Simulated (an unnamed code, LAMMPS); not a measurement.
## Glassy 76SiO2-9BaO-7SrO-4Li2O-4ZrO2 (mol %) (128 atoms) in motion

How do the atoms of glassy 76SiO2-9BaO-7SrO-4Li2O-4ZrO2 (mol %) (128 atoms) move, and what local order do they keep?

Calculated with the unnamed code; Kohn-Sham DFT, LDA, PAW (set soft_2), plane waves.

## Step 1: The structure

The cell holds 128 atoms: 34 Si, 4 Ba, 3 Sr, 4 Li, 2 Zr and 81 O. Its edges and angles: a = 12.216 Å, b = 12.216 Å, c = 12.216 Å, α = 90.0°, β = 90.0°, γ = 90.0°. 128 atoms (34 Si, 4 Ba, 3 Sr, 4 Li, 2 Zr, 81 O) placed at random at 2.87 g/cm³, melted at 4000 K for 10 ps at fixed volume with the Morse and Coulomb pair potential with partial charges (Pedone, Malavasi, Menziani, Cormack and Segre, J. Phys. Chem. B 110, 11780 (2006)). Quenched from 4000 K to 300 K at 100 K/ps and fixed volume, held 10 ps at zero pressure, then minimised at fixed cell.

Before any run, some limits are plain. The quench rate of 100 K/ps is many orders above laboratory rates, so the cell is likely richer in defects and strain than a real sample. The starting topology of bonds comes from the classical model, and needn't be the one that DFT or experiment would give. Only the Γ point is sampled, in a cell whose shortest periodic width is 12 Å. The levels lack spin–orbit coupling, which is large for the heavy elements here.

## Step 2: How the cell was made

A classical potential supplies the starting structure, since it reaches far longer times than DFT.

This step: classical MD, Morse and Coulomb pair potential with partial charges (Pedone, Malavasi, Menziani, Cormack and Segre, J. Phys. Chem. B 110, 11780 (2006)) (LAMMPS 22 Jul 2025 - Update 4).

in.lmp

```
# melt-quench of Si34Ba4Sr3Li4Zr2O81
units metal
atom_style charge
boundary p p p
region box block 0 12.3779 0 12.3779 0 12.3779
create_box 6 box
mass 1 28.0850   # Si
mass 2 137.3270   # Ba
mass 3 87.6200   # Sr
mass 4 6.9400   # Li
mass 5 91.2240   # Zr
mass 6 15.9990   # O
create_atoms 1 random 34 82850 NULL overlap 1.5 maxtry 2000
create_atoms 2 random 4 82857 NULL overlap 1.5 maxtry 2000
create_atoms 3 random 3 82864 NULL overlap 1.5 maxtry 2000
create_atoms 4 random 4 82871 NULL overlap 1.5 maxtry 2000
create_atoms 5 random 2 82878 NULL overlap 1.5 maxtry 2000
create_atoms 6 random 81 82885 NULL overlap 1.5 maxtry 2000
pair_style hybrid/overlay pedone 5.5 coul/long 8.0
pair_coeff * * coul/long
pair_coeff 1 6 pedone 0.340554 2.006700 2.100000 1   # Si-O
pair_coeff 2 6 pedone 0.065011 1.547596 3.393410 5   # Ba-O
pair_coeff 3 6 pedone 0.019623 1.886000 3.328330 3   # Sr-O
pair_coeff 4 6 pedone 0.001114 3.429506 2.681360 1   # Li-O
pair_coeff 5 6 pedone 0.206237 2.479675 2.436997 1   # Zr-O
pair_coeff 6 6 pedone 0.042395 1.379316 3.618701 22   # O-O
set type 1 charge 2.4
set type 2 charge 1.2
set type 3 charge 1.2
set type 4 charge 0.6
set type 5 charge 2.4
set type 6 charge -1.2
kspace_style pppm 1.0e-4
neigh_modify delay 0 every 1 check yes
# [... 22 lines left out ...]
thermo 1666
fix md all npt temp 300 300 0.2 iso 0 0 2
run 5000 post no
unfix md
thermo 100
min_style cg
minimize 0 1e-3 2000 20000
write_dump all custom glass.dump id type xs ys zs modify sort id
```

Command:

```bash
$ lmp -in in.lmp -log none -nocite
```

Log:

```text
LAMMPS (22 Jul 2025 - Update 4)
Created orthogonal box = (0 0 0) to (12.3779 12.3779 12.3779)
Created 34 atoms
Created 4 atoms
Created 3 atoms
Created 4 atoms
Created 2 atoms
Created 81 atoms
PPPM initialization ...
  G vector (1/distance) = 0.39108419
  grid = 15 15 15
  estimated relative force accuracy = 3.8137951e-05
   Step          Time           Temp          PotEng         Press         Density
         0   0              0             -2.1031627      610383.43      2.8660166
       100   0.2            0             -15.650848     -26386.972      2.8660166
       106   0.212          0             -15.662719     -27452.438      2.8660166
[... 40 lines left out ...]
     28322   56.644         317.2929      -15.770261      6254.0371      3.0070187
     29500   59             283.56054     -15.767305     -3564.1673      2.9814375
   Step          Time           Temp          PotEng         Press         Density
     29500   59             283.56054     -15.767307     -3565.1082      2.9814375
     29526   59.052         283.56054     -15.805882     -1580.4861      2.9814375
Minimization stats:
  Stopping criterion = linesearch alpha is zero
  Energy initial, next-to-last, final =
       -15.76730660142  -15.8058819303443  -15.8058819303443
  Force two-norm initial, final = 14.829824 0.60066598
  Iterations, force evaluations = 26 99
```

## Step 3: Dynamics at 400 K

A Nosé–Hoover thermostat steers the temperature while disturbing the dynamics little. The time step is 1.0 fs.

input.yaml

```yaml
crystal:
  lattice:
    - [12.21606, 0.0, 0.0]
    - [0.0, 12.21606, 0.0]
    - [0.0, 0.0, 12.21606]
  atoms:
    - { symbol: Si, position: [0.28419, 0.24526, 0.61681] }
    - { symbol: Si, position: [0.21716, 0.66369, 0.69694] }
    - { symbol: Si, position: [0.03085, 0.70331, 0.38331] }
    - { symbol: Si, position: [0.84036, 0.76834, 0.5286] }
    - { symbol: Si, position: [0.45456, 0.72754, 0.65896] }
    - { symbol: Si, position: [0.94151, 0.13188, 0.86724] }
    - { symbol: Si, position: [0.82738, 0.42716, 0.27799] }
    - { symbol: Si, position: [0.74581, 0.56013, 0.84919] }
    - { symbol: Si, position: [0.62027, 0.28735, 0.3091] }
    - { symbol: Si, position: [0.64652, 0.11883, 0.11796] }
    - { symbol: Si, position: [0.76739, 0.57717, 0.09443] }
    - { symbol: Si, position: [0.72055, 0.57183, 0.45017] }
    - { symbol: Si, position: [0.16744, 0.43096, 0.75506] }
    - { symbol: Si, position: [0.28904, 0.36803, 0.40328] }
    - { symbol: Si, position: [0.05272, 0.06688, 0.42089] }
    - { symbol: Si, position: [0.0756, 0.33355, 0.97446] }
    - { symbol: Si, position: [0.80238, 0.7865, 0.77924] }
    - { symbol: Si, position: [0.22738, 0.87322, 0.3913] }
    - { symbol: Si, position: [0.49912, 0.52166, 0.80655] }
    - { symbol: Si, position: [0.09727, 0.57303, 0.03918] }
    - { symbol: Si, position: [0.10624, 0.06441, 0.674] }
    - { symbol: Si, position: [0.42423, 0.3764, 0.1805] }
    - { symbol: Si, position: [0.41529, 0.93047, 0.23466] }
    - { symbol: Si, position: [0.32987, 0.60331, 0.47926] }
    - { symbol: Si, position: [0.80981, 0.01031, 0.43992] }
    - { symbol: Si, position: [0.66645, 0.9138, 0.25247] }
    - { symbol: Si, position: [0.49056, 0.28854, 0.74639] }
    - { symbol: Si, position: [0.04308, 0.75479, 0.8645] }
    - { symbol: Si, position: [0.88423, 0.78244, 0.18482] }
    - { symbol: Si, position: [0.59401, 0.92554, 0.74387] }
    - { symbol: Si, position: [0.02875, 0.94095, 0.0311] }
    - { symbol: Si, position: [0.04225, 0.44291, 0.38186] }
    [... 90 atom lines left out ...]
    - { symbol: O, position: [0.95268, 0.76116, 0.29241] }
    - { symbol: O, position: [0.53162, 0.83309, 0.6608] }
    - { symbol: O, position: [0.80025, 0.53253, 0.35007] }
    - { symbol: O, position: [0.42618, 0.52449, 0.91443] }
    - { symbol: O, position: [0.23412, 0.54753, 0.75778] }
    - { symbol: O, position: [0.39865, 0.4934, 0.12719] }
kpoints:
  mp_grid: { grid: [1, 1, 1] }
hamiltonian:
  xc: lda
scf:
  occupations: { method: fixed }
output:
  forces: true
md:
  timestep: 1.0
  n_steps: 103
  ensemble: nvt_nose_hoover
  temperature: 400
  initial_velocities: maxwell_boltzmann
  seed: 1318
```

Command:

```bash
$ dft run input.yaml --threads 4 --pin off --max-ram 8192MiB --backend cpu --events-out ev --progress --plain --runs-dir out
```

Log:

```text
Warning: md: disabling space-group detection — thermal motion breaks the input geometry's symmetry, so no spatial operation reduces the k-mesh or symmetrises the density; time reversal is kept, so that k and −k are solved as one point where they differ and the mesh holds both, and exact exchange and, on two spinor components, a DFT+U term hold to it where the run has them: [...]
Engine: dft, x86_64-unknown-linux-gnu
Pseudopotentials: kind: paw
Pseudopotential: Si, paw, valence charge 4, recommended cutoff 420 eV (normal), Si.paw
Pseudopotential: Ba, paw, valence charge 10, recommended cutoff 420 eV (normal), Ba.paw
Pseudopotential: Sr, paw, valence charge 10, recommended cutoff 420 eV (normal), Sr.paw
Pseudopotential: Li, paw, valence charge 3, recommended cutoff 420 eV (normal), Li.paw
Pseudopotential: Zr, paw, valence charge 12, recommended cutoff 420 eV (normal), Zr.paw
Pseudopotential: O, paw, valence charge 6, recommended cutoff 420 eV (normal), O.paw
[... 3 lines on functional and potentials left out ...]
Crystal: 128 atoms, lattice volume = 1823.029 Å³
Basis set: ecut = 420 eV, 35585 PW (Γ)
Bands: 492, of which v1, the nominal top of the filled ones, is band 364 counted from 1 (363 counted from 0)
Symmetry: 1 space group operations
k-points: 1
[... 18 lines on functional and potentials left out ...]
Initial density: superposition of atomic densities (neutral atoms: chi_scale 0, normalization atom), corrected by the library's trained network
Initial wavefunctions: pseudopotential atomic-orbital guess
Functional: x = slater, c = lda
SCF iter   1: F=—  HF=-108236.559496 eV  |F-HF|=—  |Δ(HF+E_count)|=         —  Δρ=1.33e-2  dr2=3.01e0  ethr=1.77e-3  ⟨swp⟩=5.0  Hψ=1754  notcnv=0  defer=125
preconditioner: auto → Resta (q_TF=auto, 2.341 Å⁻¹)  ε∞=3.3  [insulator: Δε(μ)=3.033 eV  Ē_g=15.181 eV  n_scr=388 (ndim 8)  ℏωp=22.8 eV  f_vac=0.138  ε∞_Penn≈3.3]
SCF iter   2: F=—  HF=-108235.748228 eV  |F-HF|=—  |Δ(HF+E_count)|=   8.11e-1  Δρ=4.12e-3  dr2=1.44e-1  ethr=4.13e-4  ⟨swp⟩=2.0  Hψ=771  notcnv=0  defer=126
SCF iter   3: F=—  HF=-108235.711248 eV  |F-HF|=—  |Δ(HF+E_count)|=   3.70e-2  Δρ=1.77e-3  dr2=4.39e-2  ethr=1.98e-5  ⟨swp⟩=3.0  Hψ=733  notcnv=0  defer=112
automatic band count: iteration 3 solves 478 bands in place of 492: the levels show a gap, and the empty bands left out lie too high to hold charge; the band table lists the bands solved (type scf.n_extra_bands for more)
SCF iter   4: F=—  HF=-108235.705977 eV  |F-HF|=—  |Δ(HF+E_count)|=   5.27e-3  Δρ=1.38e-3  dr2=3.28e-2  ethr=6.03e-6  ⟨swp⟩=3.0  Hψ=633  notcnv=0  defer=112
SCF iter   5: F=—  HF=-108235.698645 eV  |F-HF|=—  |Δ(HF+E_count)|=   7.33e-3  Δρ=3.02e-4  dr2=1.99e-3  ethr=4.50e-6  ⟨swp⟩=2.0  Hψ=631  notcnv=0  defer=112
SCF iter   6: F=—  HF=-108235.698430 eV  |F-HF|=—  |Δ(HF+E_count)|=   2.16e-4  Δρ=1.14e-4  dr2=3.20e-4  ethr=2.73e-7  ⟨swp⟩=2.0  Hψ=634  notcnv=0  defer=111
SCF iter   7: F=—  HF=-108235.698473 eV  |F-HF|=—  |Δ(HF+E_count)|=   4.30e-5  Δρ=2.93e-5  dr2=1.99e-5  ethr=4.40e-8  ⟨swp⟩=2.0  Hψ=730  notcnv=0  defer=110
SCF iter   8: F=—  HF=-108235.702802 eV  |F-HF|=—  |Δ(HF+E_count)|=   4.33e-3  Δρ=1.76e-5  dr2=4.95e-6  ethr=2.74e-9  ⟨swp⟩=2.0  Hψ=762  notcnv=0  defer=110
SCF iter   9: F=—  HF=-108235.702802 eV  |F-HF|=—  |Δ(HF+E_count)|=   1.42e-8  Δρ=4.97e-6  dr2=4.47e-7  ethr=6.80e-10  ⟨swp⟩=2.0  Hψ=703  notcnv=0  defer=110
SCF iter  10: F=-108235.702802 eV  HF=-108235.702802 eV  |F-HF|=3.99e-9  |Δ(HF+E_count)|=   1.60e-7  Δρ=2.14e-6  dr2=8.74e-8  ethr=1.37e-11  ⟨swp⟩=4.0  Hψ=1494  notcnv=0
SCF 1 converged in 10 iterations: F = -108235.702802 eV  dr2 = 8.74e-8
  greatest PAW one-centre occupation: 1.000 electrons in one spin orbital (limit 2), on the Li atom at site 43 (counted from 0), in its partial waves of l = 0
md step     0: t =     0.00 fs  T =   400.0 K  F+E_penalty+E_count = -108235.70280222 eV  E_kin = 6.566408 eV  conserved = -108229.13639428 eV  (10 SCF iters)
[... from here on, the SCF cycles and remarks between the steps are left out ...]
md step     1: t =     1.00 fs  T =   399.8 K  F+E_penalty+E_count = -108235.70027492 eV  E_kin = 6.563689 eV  conserved = -108229.13658605 eV  (9 SCF iters)
md step     2: t =     2.00 fs  T =   397.1 K  F+E_penalty+E_count = -108235.65487667 eV  E_kin = 6.518622 eV  conserved = -108229.13625656 eV  (8 SCF iters)
md step     3: t =     3.00 fs  T =   392.1 K  F+E_penalty+E_count = -108235.57181452 eV  E_kin = 6.436380 eV  conserved = -108229.13544832 eV  (9 SCF iters)
md step     4: t =     4.00 fs  T =   385.6 K  F+E_penalty+E_count = -108235.46374614 eV  E_kin = 6.329507 eV  conserved = -108229.13429058 eV  (9 SCF iters)
md step     5: t =     5.00 fs  T =   378.6 K  F+E_penalty+E_count = -108235.34871277 eV  E_kin = 6.215863 eV  conserved = -108229.13298381 eV  (4 SCF iters)
md step     6: t =     6.00 fs  T =   372.5 K  F+E_penalty+E_count = -108235.24694831 eV  E_kin = 6.115457 eV  conserved = -108229.13177185 eV  (4 SCF iters)
md step     7: t =     7.00 fs  T =   368.3 K  F+E_penalty+E_count = -108235.17706089 eV  E_kin = 6.046675 eV  conserved = -108229.13089321 eV  (4 SCF iters)
md step     8: t =     8.00 fs  T =   366.9 K  F+E_penalty+E_count = -108235.15231110 eV  E_kin = 6.022608 eV  conserved = -108229.13053170 eV  (3 SCF iters)
md step     9: t =     9.00 fs  T =   368.4 K  F+E_penalty+E_count = -108235.17782514 eV  E_kin = 6.048318 eV  conserved = -108229.13075541 eV  (4 SCF iters)
md step    10: t =    10.00 fs  T =   372.8 K  F+E_penalty+E_count = -108235.24945708 eV  E_kin = 6.119717 eV  conserved = -108229.13150639 eV  (9 SCF iters)
md step    11: t =    11.00 fs  T =   379.2 K  F+E_penalty+E_count = -108235.35464689 eV  E_kin = 6.224405 eV  conserved = -108229.13261824 eV  (4 SCF iters)
md step    12: t =    12.00 fs  T =   386.5 K  F+E_penalty+E_count = -108235.47508702 eV  E_kin = 6.344305 eV  conserved = -108229.13384512 eV  (4 SCF iters)
md step    13: t =    13.00 fs  T =   393.5 K  F+E_penalty+E_count = -108235.59050055 eV  E_kin = 6.459369 eV  conserved = -108229.13493790 eV  (4 SCF iters)
md step    14: t =    14.00 fs  T =   399.1 K  F+E_penalty+E_count = -108235.68256259 eV  E_kin = 6.551444 eV  conserved = -108229.13570399 eV  (3 SCF iters)
md step    15: t =    15.00 fs  T =   402.5 K  F+E_penalty+E_count = -108235.73804004 eV  E_kin = 6.607384 eV  conserved = -108229.13603348 eV  (4 SCF iters)
md step    16: t =    16.00 fs  T =   403.3 K  F+E_penalty+E_count = -108235.75050025 eV  E_kin = 6.620744 eV  conserved = -108229.13592505 eV  (4 SCF iters)
md step    17: t =    17.00 fs  T =   401.5 K  F+E_penalty+E_count = -108235.72036029 eV  E_kin = 6.591826 eV  conserved = -108229.13548353 eV  (3 SCF iters)
md step    18: t =    18.00 fs  T =   397.6 K  F+E_penalty+E_count = -108235.65347803 eV  E_kin = 6.526338 eV  conserved = -108229.13486203 eV  (4 SCF iters)
md step    19: t =    19.00 fs  T =   391.9 K  F+E_penalty+E_count = -108235.55883968 eV  E_kin = 6.433115 eV  conserved = -108229.13422024 eV  (3 SCF iters)
md step    20: t =    20.00 fs  T =   385.1 K  F+E_penalty+E_count = -108235.44610446 eV  E_kin = 6.321712 eV  conserved = -108229.13367715 eV  (9 SCF iters)
md step    21: t =    21.00 fs  T =   377.7 K  F+E_penalty+E_count = -108235.32371443 eV  E_kin = 6.200543 eV  conserved = -108229.13327884 eV  (4 SCF iters)
md step    22: t =    22.00 fs  T =   370.1 K  F+E_penalty+E_count = -108235.19799512 eV  E_kin = 6.075959 eV  conserved = -108229.13302025 eV  (4 SCF iters)
md step    23: t =    23.00 fs  T =   362.6 K  F+E_penalty+E_count = -108235.07327301 eV  E_kin = 5.952361 eV  conserved = -108229.13284712 eV  (4 SCF iters)
[...]
md step    96: t =    96.00 fs  T =   409.9 K  F+E_penalty+E_count = -108235.47608342 eV  E_kin = 6.729632 eV  conserved = -108229.13408749 eV  (3 SCF iters)
md step    97: t =    97.00 fs  T =   413.1 K  F+E_penalty+E_count = -108235.52118663 eV  E_kin = 6.781901 eV  conserved = -108229.13470764 eV  (4 SCF iters)
md step    98: t =    98.00 fs  T =   414.8 K  F+E_penalty+E_count = -108235.54136956 eV  E_kin = 6.809612 eV  conserved = -108229.13501937 eV  (3 SCF iters)
md step    99: t =    99.00 fs  T =   414.7 K  F+E_penalty+E_count = -108235.53110505 eV  E_kin = 6.807255 eV  conserved = -108229.13496944 eV  (4 SCF iters)
md step   100: t =   100.00 fs  T =   412.7 K  F+E_penalty+E_count = -108235.49059095 eV  E_kin = 6.774975 eV  conserved = -108229.13457562 eV  (9 SCF iters)
md step   101: t =   101.00 fs  T =   409.3 K  F+E_penalty+E_count = -108235.42548809 eV  E_kin = 6.718321 eV  conserved = -108229.13392746 eV  (4 SCF iters)
md step   102: t =   102.00 fs  T =   404.9 K  F+E_penalty+E_count = -108235.34558979 eV  E_kin = 6.646940 eV  conserved = -108229.13315741 eV  (4 SCF iters)
md step   103: t =   103.00 fs  T =   400.4 K  F+E_penalty+E_count = -108235.26274655 eV  E_kin = 6.572538 eV  conserved = -108229.13241462 eV  (8 SCF iters)
SCF converged after 8 iterations
Free energy (F): -108235.262747 eV
Harris-Foulkes:  -108235.262747 eV  (|F-HF|=2.43e-8)
Internal energy: -108235.262747 eV  (E = F + TS)
E sigma→0 (E₀):  -108235.262747 eV
Fermi energy:    3.760564 eV
--- Per-component energies (eV) ---
  E_band       = -3860.135233
  E_kinetic    = 18003.887410
  E_local      = -48099.002216  (includes V_loc(G=0)·N_el)
  E_nonlocal   = 5789.002932
  E_hartree    = 17387.013510
  E_xc         = -9321.954145
  E_vxc        = -10675.872531  (∫ρ·V_xc dr)
  E_paw        = -62306.903298  (= ΣΔE_a)
  E_vpaw       = -3652.394557  (= ΣTr[D̂ρ^β])
  E_aug_tail   = 0.209253  (compensation charges beyond the density's cutoff)
  E_ewald      = -29700.987347
  E_core_change = 13.471155  (= ΣΔE_core)
  E_smearing   = -0.000000  (= −TS)
  E_closure    = 0.000000  (closes the sum)
  Σ components = -108235.262747   (vs F -108235.262747, Δ=0.00e0)
--- Forces (eV/Å), atoms counted from 1 ---
  atom   1  Si     2.01023160     0.61853485    -0.36293469
  atom   2  Si    -0.24390469     1.88091368     0.96367404
  atom   3  Si     0.39691828    -0.60644777     1.26057716
  atom   4  Si    -1.51630588    -0.49323647     0.31517505
  atom   5  Si    -0.42812207     0.58954956     0.55713400
  atom   6  Si     0.85482354     0.90542451     0.53531434
  atom   7  Si    -1.86677396    -2.45745228    -1.02836979
  atom   8  Si    -1.30527300     0.67422386     0.26320888
  atom   9  Si     1.80196763     0.58133741    -0.83957940
  atom  10  Si    -2.11378054    -1.34899945     0.32912499
  atom  11  Si     0.63490196     1.22521320    -1.62074514
  atom  12  Si     1.70730568     1.74698723     1.95865319
  atom  13  Si     0.02830206     0.28236153    -1.08929571
  atom  14  Si     2.22873049    -0.00953444     0.02631761
[...]
atom 127  O     -0.55832176    -0.86418146    -0.29082785
  atom 128  O     -0.09350445    -1.09177216     1.10402197
  max |Σ_I F_I| component: 1.28e-4 eV/Å
--- MD trajectory: 103 steps, t = 0.0 → 103.0 fs ---
  final state: T = 400.4 K   F+E_penalty+E_count = -108235.26274655 eV   E_kin = 6.572538 eV
  conserved energy: peak-to-peak 6.393e-3 eV (4.994e-5 eV/atom) over 103.0 fs
```

Run time: 8.4 min. Hardware: 4 threads of AMD EPYC 9R45, shared host; peak memory 2.7 GiB; 32 min of CPU time.

In the SCF lines HF is the Harris–Foulkes energy and dr2 the Hartree energy of the density residual, in eV; the loop may stop once dr2 is under the threshold and the program's other checks hold. Hψ counts applications of the Hamiltonian.

The program notes that it switched symmetry off.

Rows from the run:

| time (fs) | T (K) | potential (meV/atom) | conserved (meV/atom) |
| --- | --- | --- | --- |
| 0.0 | 400 | 0.0 | 0.00 |
| 7.0 | 368 | 4.1 | 0.04 |
| 14.0 | 399 | 0.2 | 0.01 |
| 21.0 | 378 | 3.0 | 0.02 |
| 27.0 | 337 | 8.3 | 0.03 |
| 34.0 | 334 | 8.8 | 0.03 |
| 41.0 | 359 | 5.7 | 0.03 |
| 48.0 | 418 | -1.6 | 0.01 |
| 55.0 | 406 | 0.2 | 0.03 |
| 62.0 | 394 | 2.1 | 0.01 |
| 69.0 | 370 | 5.4 | 0.02 |
| 76.0 | 367 | 6.2 | 0.04 |
| 82.0 | 418 | -0.1 | 0.00 |
| 89.0 | 403 | 2.3 | 0.03 |
| 96.0 | 410 | 1.8 | 0.02 |
| 103.0 | 400 | 3.4 | 0.03 |

Mean square displacement from the first frame to the last: Si 0.058 Å², Ba 0.084 Å², Sr 0.034 Å², Li 0.18 Å², Zr 0.027 Å², O 0.097 Å².

Table of mean square displacement by time lag:

| time lag (fs) | Ba (Å²) | Li (Å²) | O (Å²) | Si (Å²) | Sr (Å²) | Zr (Å²) |
| --- | --- | --- | --- | --- | --- | --- |
| 1.0 | 9.2e-6 | 1.5e-4 | 5.6e-5 | 3.7e-5 | 9.3e-6 | 1.4e-5 |
| 5.0 | 2.3e-4 | 0.00369 | 0.00137 | 9.0e-4 | 2.3e-4 | 3.6e-4 |
| 7.0 | 4.5e-4 | 0.00712 | 0.00262 | 0.00170 | 4.4e-4 | 7.0e-4 |
| 11.0 | 0.00112 | 0.0169 | 0.00602 | 0.00384 | 0.00104 | 0.00171 |
| 15.0 | 0.00208 | 0.0299 | 0.0102 | 0.00632 | 0.00186 | 0.00315 |
| 20.0 | 0.00371 | 0.0492 | 0.0158 | 0.00936 | 0.00314 | 0.00546 |
| 22.0 | 0.00450 | 0.0575 | 0.0180 | 0.0104 | 0.00371 | 0.00652 |
| 26.0 | 0.00629 | 0.0744 | 0.0224 | 0.0124 | 0.00492 | 0.00878 |
| 30.0 | 0.00838 | 0.0910 | 0.0267 | 0.0139 | 0.00619 | 0.0112 |
| 32.0 | 0.00954 | 0.0990 | 0.0289 | 0.0147 | 0.00684 | 0.0123 |
| 37.0 | 0.0127 | 0.117 | 0.0344 | 0.0163 | 0.00845 | 0.0152 |
| 41.0 | 0.0156 | 0.130 | 0.0388 | 0.0177 | 0.00971 | 0.0172 |
| 45.0 | 0.0188 | 0.141 | 0.0430 | 0.0191 | 0.0109 | 0.0190 |
| 47.0 | 0.0204 | 0.145 | 0.0450 | 0.0199 | 0.0115 | 0.0197 |
| 52.0 | 0.0249 | 0.154 | 0.0498 | 0.0221 | 0.0129 | 0.0211 |

Over the second half of 103 fs the temperature averages 396 K with swings of 19 K r.m.s. The conserved energy stays within 0.050 meV/atom, peak to peak. From first frame to last Li has the largest mean square displacement, 0.18 Å² at the end; the farthest move is 0.70 Å. The run spans 0.10 ps, too short for its means to be equilibrium values.

(Part 1 of 2 ends here.)

[Logs are printed without paths, hosts, clocks, repeated set-up lines and the standing remarks that a program may print on its own settings, such as how far it seeks lower states.]

[Hosts, paths, dates, database ids (printed as entryN), source tags and the programs' standing remarks are cut or masked in the printed files.]
